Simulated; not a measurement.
# Bilayer T-TaSe2: surface electronic structure

How far below the vacuum do the levels of bilayer T-TaSe2 lie, and where along the normal do they sit? The plain 1×1 cell leaves out the charge-density wave that the real sheet forms.

Program: an electronic-structure code. Level of theory: DFT, PBEsol, plane-wave PAW, default files, scalar-relativistic, in the first sound run; inputs show where later runs differ. Results are calculated unless marked as measured.

Report form: the programs' logs are mostly left out.

The database entry behind the starting cell has ideal inner coordinates that were not refined, so it need not match the best structure at ambient conditions.

### Step 1. Starting point

The structure is trigonal, space group R-3m (No. 166). Conventional cell: a = 3.437 Å, b = 3.437 Å, c = 19.210 Å, α = 90.00°, β = 90.00°, γ = 120.00°. Ta has 6 Se at 2.55 Å nearest. Nearest to Se lie 3 Ta at 2.55 Å. Farther neighbours and most contacts between anions are not listed.

### Step 2. The crystal that the slab is cut from

The crystal itself, as given and without relaxation, is the reference for what the surface changes.

Input file input.yaml:

```yaml
crystal:
  lattice:
    - [1.7185, 0.9921764376, 6.4033333333]
    - [-1.7185, 0.9921764376, 6.4033333333]
    - [0.0, -1.9843528752, 6.4033333333]
  atoms:
    - { symbol: Ta, position: [0.0, 0.0, 0.0] }
    - { symbol: Se, position: [0.75, 0.75, 0.75] }
    - { symbol: Se, position: [0.25, 0.25, 0.25] }
kpoints:
  mp_grid: { grid: [8, 8, 8] }
scf:
  occupations: { method: fermi_dirac, width: 0.02 }
  n_extra_bands: 4
hamiltonian:
  xc: pbesol
  pseudopotentials: { kind: paw }
output:
  forces: true
  stress: true
```

The run is started by

```
> dft run input.yaml --threads 2 --pin off --max-ram 6144MiB --backend cpu --events-out ev --progress --plain --runs-dir out
```

Elapsed: 2.3 s, on 2 threads of Arm Neoverse V2, shared host; peak memory 0.39 GiB.

Numbers from this step:

```
free energy             : -20657.2694 eV
energy at zero smearing : -20657.2671 eV
smearing term TS        : 0.004544 eV
Fermi energy            : 11.70 eV
symmetry operations     : 12
pressure                : 4.020 GPa
```

The largest force, 0.89 eV/Å, shows that the atoms would still move at this level, mesh and basis. At 4.0 GPa the cell is away from the equilibrium volume of this level: left free, it would expand.

### Step 3. Relaxation

System of this step: TaSe2. The cell holds 6 atoms: 4 Se and 2 Ta. Its edges and angles: a = 3.437 Å, b = 3.437 Å, c = 24.605 Å, α = 90.0°, β = 90.0°, γ = 120.0°. It derives from TaSe2. How the cell was made: sheets cut from a layered crystal; 2 sheets. Regions: L1, 1 atom (1 Se); L2, 1 atom (1 Ta); L3, 1 atom (1 Se); rest, 3 atoms (2 Se and 1 Ta). Vacuum lies along c.

The cut or typed positions aren't at rest, and spectra shift with geometry, so the relaxation comes first. A dispersion term is on, which sets the spacing of the sheets.

Input file input.yaml:

```yaml
crystal:
  lattice:
    - [3.437, 0.0, 0.0]
    - [-1.7185, 2.976529313, 0.0]
    - [0.0, 0.0, 24.605]
  atoms:
    - { symbol: Se, position: [0.0, 0.0, 0.695183906] }
    - { symbol: Ta, position: [0.333333333, 0.666666667, 0.630122604] }
    - { symbol: Se, position: [0.666666667, 0.333333333, 0.565061302] }
    - { symbol: Se, position: [0.333333333, 0.666666667, 0.434938698] }
    - { symbol: Ta, position: [0.666666667, 0.333333333, 0.369877396] }
    - { symbol: Se, position: [0.0, 0.0, 0.304816094] }
kpoints:
  mp_grid: { grid: [6, 6, 1] }
scf:
  occupations: { method: fermi_dirac, width: 0.02 }
  n_extra_bands: 8
hamiltonian:
  xc: pbesol
  pseudopotentials: { kind: paw }
  dispersion: d3bj
output:
  forces: true
  write_potential: true
  volumetric_format: []
relax:
  f_tol: 0.03
  max_steps: 45
```

Run time: 10 s. Hardware: 2 threads; peak memory 0.55 GiB; 19 s of CPU time.

The steps of the relaxation:

```
step  energy less that of the first step (eV)  largest force component (eV/Å)
   1                                   0.0000                          0.7822
   2                                  -0.0500                          0.6541
   3                                  -0.1127                          0.1597
   4                                  -0.1218                          0.0373
   5                                  -0.1220                          0.0006
```

Forces are held to the 12 operations that the run works with; a distortion that breaks them can't arise in this run.

The atoms that moved most (Å):

```
atom     dx     dy      dz  length
 Se3  0.000  0.000  -0.213   0.213
 Se4  0.000  0.000   0.213   0.213
 Ta5  0.000  0.000   0.165   0.165
 Ta2  0.000  0.000  -0.165   0.165
 Se6  0.000  0.000   0.108   0.108
 Se1  0.000  0.000  -0.108   0.108
```

Final coordinates:

```xyz
6
Lattice="3.4370 0.0000 0.0000 -1.7185 2.9765 0.0000 0.0000 0.0000 24.6050" Properties=species:S:1:pos:R:3
Se    0.0000    0.0000   16.9971
Ta    0.0000    1.9844   15.3395
Se    1.7185    0.9922   13.6904
Se    0.0000    1.9844   10.9146
Ta    1.7185    0.9922    9.2655
Se    0.0000    0.0000    7.6079
```

This step gave:

```yaml
free_energy: -41316.6256 eV
energy_at_zero_smearing: -41316.6202 eV
smearing_term_ts: 0.01081 eV
fermi_energy: 3.878 eV
work_function_upper_face: 4.712 eV
work_function_lower_face: 4.712 eV
```

The relaxation ends 20 meV an atom lower, with a largest force component of 6.4e-4 eV/Å.

### Step 4. Bands by layer

The main run: bands along the zone's path, each state's share in the top and middle regions, the DOS and the planar potential.

Input file input.yaml:

```yaml
crystal:
  lattice:
    - [3.4370000001, 0.0, 0.0]
    - [-1.7185000001, 2.9765293129, 0.0]
    - [0.0, 0.0, 24.605]
  atoms:
    - { symbol: Se, position: [0.0, 0.0, 0.6907966309] }
    - { symbol: Ta, position: [0.3333333333, 0.6666666667, 0.623430023] }
    - { symbol: Se, position: [0.6666666667, 0.3333333333, 0.5564062741] }
    - { symbol: Se, position: [0.3333333333, 0.6666666667, 0.4435937259] }
    - { symbol: Ta, position: [0.6666666667, 0.3333333333, 0.376569977] }
    - { symbol: Se, position: [0.0, 0.0, 0.3092033691] }
kpoints:
  mp_grid: { grid: [12, 12, 1] }
scf:
  occupations: { method: fermi_dirac, width: 0.02 }
  n_extra_bands: 9
hamiltonian:
  xc: pbesol
  pseudopotentials: { kind: paw }
output:
  forces: true
  write_potential: true
  volumetric_format: []
  efg: { contact_densities: true }
  dos:
    projected: true
    de: 0.05
    e_range: [-30, 12]
    method: { smearing: { sigma: 0.12, scheme: gaussian } }
  eigenstates:
    kpoints:
      - [0.33333333, 0.33333333, 0.0]
      - [0.31666667, 0.31666667, 0.0]
      - [0.3, 0.3, 0.0]
      - [0.28333333, 0.28333333, 0.0]
      - [0.26666667, 0.26666667, 0.0]
      - [0.25, 0.25, 0.0]
      # [... 40 more points ...]
      - [0.36666667, 0.26666667, 0.0]
      - [0.35, 0.3, 0.0]
    e_range: [-8.0, 6.0]
    unfold:
      supercell_matrix: [[1, 0, 0], [0, 1, 0], [0, 0, 1]]
      layers:
        axis: 3
        edges: [0.146635, 0.410082, 0.410182, 0.589818, 0.589918, 0.853364]
```

Elapsed: 18 s, on 2 threads; peak memory 0.75 GiB; 35 s of CPU time.

This step gave:

```yaml
free_energy: -41314.5879 eV
energy_at_zero_smearing: -41314.5857 eV
smearing_term_ts: 0.004350 eV
fermi_energy: 3.818 eV
zero_of_energy: Fermi level
share_of_occupied_states_in_no_projected_shell: 0.0102 of the occupied states in the window
dos_at_the_fermi_level: 3.398 states/eV/cell
work_function_upper_face: 4.767 eV
work_function_lower_face: 4.767 eV
```

A(k,E), total over k along the path and E. Zero: Fermi level.

Ten even steps from '0' (0.0 eV⁻¹) to '9' (8.3 eV⁻¹), each cell a mean:
```
111111245541013322110001122222
002332210000000121100023321100
013333210000000000012554444200
330000121000000013454200013553
742111113310001454310000000037
135542233453135421000000000121
000124432237973100000000001200
000000011126873332000000022000
000000000133034212322111210000
000000012440003343234454100000
000001333321112323322222200000
000122134310001321232111231100
333223543334443353323333343233
444354223235553113123443344444
434642221220002212322222234544
124222322100000122332222222331
653334431000000002322223333356
543443211110001111233111100135
012100011001110011112200001320
000000000111111100000132332000
000000000000000000000000000000
000000000000000000000000000000
```
Columns: k along the path (Å⁻¹) from 0 to 2.88; rows upwards: E (eV) from -7.7 to 3.73.

A(k,E), top over k along the path and E. Zero: Fermi level.

Values in eV⁻¹, 12 rows by 16 columns, each cell a mean:
```
0.42 0.65 0.66 0.78 1.05 0.77 0.21 0.50 0.77 0.62 0.31 0.24 0.75 0.67 0.68 0.45
0.51 0.94 0.99 0.81 0.30 0.08 0.05 0.06 0.13 0.39 1.11 1.52 1.21 1.42 1.47 0.49
1.83 1.01 0.50 0.53 1.03 0.82 0.17 0.49 1.24 1.20 0.56 0.11 0.07 0.09 0.31 1.77
0.17 0.58 1.07 1.08 0.93 1.29 2.30 1.66 0.59 0.14 0.06 0.04 0.04 0.15 0.63 0.25
0.04 0.04 0.06 0.12 0.21 0.79 1.01 1.13 0.75 0.74 0.59 0.38 0.33 0.57 0.13 0.04
0.04 0.05 0.16 0.52 0.90 0.91 0.40 0.59 0.96 0.98 0.85 0.99 1.01 0.22 0.05 0.04
0.39 0.46 0.65 1.02 1.09 0.69 0.52 0.60 0.98 0.73 0.77 0.67 0.68 1.03 0.50 0.37
1.35 1.45 1.38 0.69 0.70 0.98 1.30 1.15 0.69 0.75 0.72 0.96 0.95 1.04 1.58 1.37
0.90 0.88 0.86 1.12 0.64 0.24 0.06 0.11 0.48 0.85 0.95 0.71 0.66 0.62 0.71 0.91
1.10 0.91 0.82 0.59 0.47 0.39 0.33 0.36 0.42 0.58 0.72 0.43 0.41 0.44 0.59 1.06
0.07 0.10 0.05 0.05 0.24 0.33 0.37 0.35 0.30 0.14 0.12 0.49 0.52 0.53 0.43 0.09
0.02 0.02 0.02 0.01 0.02 0.03 0.06 0.04 0.02 0.02 0.02 0.03 0.08 0.05 0.03 0.02
```
Columns: k along the path (Å⁻¹) from 0 to 2.88; rows upwards: E (eV) from -7.7 to 3.73.

A(k,E), middle over k along the path and E. Zero: Fermi level.

Ten even steps from '0' (0.01 eV⁻¹) to '9' (2.60 eV⁻¹), each cell a mean:
```
111111134431013221110001121111
001111110000000111000011101100
001111100000000000001110011000
110000011000000001222000001221
321100012210001342200000000013
123321222353135310000000000011
000023221225862100000000001100
000000011116972221000000021000
000000000144134201221111210000
000000013440003343233455100000
000002443431112424422222300000
001222234410001332342111242100
554334554223333353334444343345
223344233124543123123444455432
433553331220001212322222224434
146421221100000112211111122541
563225320000000001332233444455
964574310100000011244321111149
023200012000000012113200002431
000000000121112100000243443100
000000000000000000000001100000
000000000000000000000000000000
```
Columns: k along the path (Å⁻¹) from 0 to 2.88; rows upwards: E (eV) from -7.7 to 3.73.

Peaks of A(k,E) at the labelled points: for each region the eleven nearest the zero at most, each over 6 % of that point's highest, and the highest may be left out; weight and spread sum the levels within three half widths or 0.3 eV, so near peaks share levels. Peaks of the spectral function, the first 40 of 75 rows:

```
point  weight on  E (eV)  A (1/eV)  weight near the peak  rms spread of levels (eV)
    K      total   -5.36     8.634                     3                      0.045
    K      total   -4.92     8.298                     3                      0.059
    K      total    -3.9     6.772                     2                          0
    K      total   -3.34     6.875                     2                      0.007
    K      total    -2.9     6.804                     2                          0
    K      total    1.16     4.211                     3                      0.149
    K      total    1.52      10.8                     5                      0.111
    K      total     3.7     3.648                     1                          0
    K        top   -5.38     1.931                 0.605                      0.038
    K        top   -4.92     3.469                 1.142                      0.042
    K        top    -3.9      2.04                 0.592                          0
    K        top   -3.34     3.218                 0.975                      0.007
    K        top    -2.9     1.639                 0.454                          0
    K        top    1.16     1.569                 1.213                      0.144
    K        top    1.52     4.649                 2.135                      0.109
    K        top     3.7     1.337                  0.36                          0
    K     middle   -5.36     4.779                 1.788                      0.047
    K     middle    -4.8     2.472                 0.715                       0.02
    K     middle    -3.9      2.69                 0.815                          0
    K     middle    -2.9     3.523                 1.091                          0
    K     middle    1.14     1.088                 0.296                          0
    K     middle     1.5     1.502                 0.728                      0.121
    K     middle    1.74     0.922                 0.728                      0.121
    K     middle     3.7     0.972                  0.28                          0
    Γ      total   -6.64     3.223                     1                          0
    Γ      total   -5.74     3.244                     1                          0
    Γ      total   -3.06     14.43                     5                      0.034
    Γ      total   -1.68     3.367                     1                          0
    Γ      total   -0.02     12.82                     9                      0.132
    Γ      total    0.24     15.91                     9                      0.132
    Γ      total    0.58     4.808                     1                          0
    Γ        top   -6.64     1.042                 0.322                          0
    Γ        top   -5.74     1.329                 0.411                          0
    Γ        top   -3.06      5.29                 1.822                      0.034
    Γ        top   -1.68     1.191                 0.354                          0
    Γ        top    0.26     6.317                 2.674                      0.103
    Γ        top    0.56     1.525                 1.098                      0.141
    Γ     middle   -6.64     1.138                 0.356                          0
    Γ     middle   -5.74     0.585                 0.177                          0
    Γ     middle   -3.08     3.844                 1.354                      0.036
```

The DOS has structure finer than the step of the table below, so its rows give means over 1 eV, whole bins alone (the curve runs from -16.7 to 3.52 eV). Peaks (eV: height): total -13.3: 8.79, -5.2: 6.39, -3.7: 7.29, -3.0: 8.00; Se 4p -5.2: 4.47, -3.7: 4.70, -3.0: 4.85, -2.4: 5.04; Ta 5d -3.0: 2.82, 1.6: 3.25, 2.2: 4.02, 2.7: 4.83; Se 4s -13.3: 7.23; Ta 6s -14.3: 0.390, -14.0: 0.351, -5.7: 0.427, -5.2: 0.381.

* holds the states left over by the projection beside any projected weight of its own. The DOS by E, zero at the Fermi level; means over each step; values in states/eV/cell:

```
E (eV)    total    Se 4p   Ta 5d    Se 4s   Ta 6s   Ta 6p*
   -16        0        0       0        0       0        0
   -15    0.314  0.00645  9.8e-4    0.206  0.0997   6.6e-4
   -14     1.96   0.0683  0.0767     1.50   0.301   0.0124
   -13     5.72    0.103   0.581     4.85   0.134   0.0375
   -12  0.00619   1.0e-4  2.2e-4  0.00577  2.1e-5   5.9e-5
   -11        0        0       0        0       0        0
   -10        0        0       0        0       0        0
    -9        0        0       0        0       0        0
    -8        0        0       0        0       0        0
    -7    0.222    0.136  0.0500  0.00593  0.0284  0.00172
    -6     2.59     1.61   0.562   0.0945   0.302   0.0246
    -5     4.44     3.13   0.884    0.145   0.195   0.0843
    -4     5.00     3.24    1.45    0.148  0.0777   0.0860
    -3     6.42     4.14    1.94    0.163  0.0504    0.115
    -2     3.95     3.08   0.657   0.0846  0.0299   0.0900
    -1     2.06     1.16   0.824   0.0224  0.0106   0.0429
     0     2.79    0.851    1.84   0.0205  0.0137   0.0639
     1     2.98     1.04    1.82   0.0156  0.0342   0.0771
     2     3.86    0.740    2.93   0.0167  0.0790   0.0936
     3     3.63    0.764    2.42   0.0771   0.123    0.249
```

Sums over each group's atoms; a table of it gives point samples, which can step over narrow peaks. DOS of the group against E, zero at the Fermi level; 7 of 10 lines; values in states/eV:

```
E (eV)  other layers: Se 4p  layer 2: Ta 5d  other layers: Ta 5d  layer 1: Se 4p  layer 3: Se 4p  other layers: Se 4s  layer 1: Se 4s
   -16                    0               0                    0               0               0                    0               0
   -15               7.4e-4          1.3e-4               1.3e-4          4.5e-4          2.9e-4               0.0436          0.0119
   -14               0.0303          0.0153               0.0153          0.0111          0.0192                0.547           0.219
   -13               0.0568           0.396                0.396          0.0284          0.0284                 3.09            1.62
   -12                    0               0                    0               0               0                    0               0
   -11                    0               0                    0               0               0                    0               0
   -10                    0               0                    0               0               0                    0               0
    -9                    0               0                    0               0               0                    0               0
    -8                    0               0                    0               0               0                    0               0
    -7              0.00332         0.00124              0.00124         0.00117         0.00214               8.0e-5          6.3e-5
    -6                0.757           0.261                0.261           0.269           0.488               0.0414          0.0233
    -5                 1.83           0.471                0.471           0.925           0.906               0.0914          0.0442
    -4                0.992           0.449                0.449           0.511           0.481               0.0408          0.0149
    -3                 2.36            1.33                 1.33            1.09            1.26               0.0845          0.0266
    -2                 1.66           0.395                0.395           0.771           0.893               0.0540          0.0237
    -1                0.407           0.443                0.443           0.213           0.194               0.0156         0.00810
     0                0.485            1.10                 1.10           0.253           0.232               0.0126         0.00551
     1                0.706            1.17                 1.17           0.360           0.346               0.0106         0.00266
     2                0.318            1.19                 1.19           0.176           0.143              0.00724         0.00404
     3                0.288           0.706                0.706           0.175           0.113               0.0331          0.0173
```

This run's widths, added to any smearing of the DOS itself: Gaussian 0.15 eV, Lorentzian 0.05 eV. Intensity against binding energy, zero at the Fermi level; values in % of the maximum within 13 eV:

```
binding energy (eV)  21.2 eV  150 eV  600 eV  1486.7 eV  8047.8 eV
                 -1    0.303   0.141   0.266      0.269      0.121
                  0     26.8    7.90    19.3       21.6       9.63
                  1     26.6    10.9    21.9       22.8       10.1
                  2     45.9    31.6    49.7       44.8       19.3
                  3     98.8    51.6    92.1       89.7       39.1
                  4     43.7    25.1    42.6       40.7       18.0
                  5     54.3    38.2    59.5       54.0       24.4
                  6     25.3    16.5    27.0       25.4       12.4
                  7    0.675   0.449   0.726      0.685      0.336
                  8    0.182   0.146   0.220      0.208      0.114
                  9    0.102   0.113   0.154      0.148     0.0950
                 10   0.0677   0.127   0.155      0.151      0.116
                 11   0.0487   0.216   0.236      0.233      0.209
                 12        -   0.753   0.765      0.762      0.748
                 13        -     102     103        104        103
                 14        -    19.8    19.8       19.7       21.0
                 15        -    2.10    2.12       2.12       2.36
                 16        -   0.153   0.160      0.159      0.155
```

[end of part 1 of 3]

[Logs are printed without paths, hosts, clocks, repeated set-up lines and the standing remarks that a program may print on its own settings, such as how far it seeks lower states.]

[Hosts, paths, dates, database ids (printed as entryN), source tags and the programs' standing remarks are cut or masked in the printed files.]

[Maps of the electrostatic potential energy from the program leave out the sawtooth potential of an applied field or a dipole correction, so their vacuum need not be flat; work functions include it.]
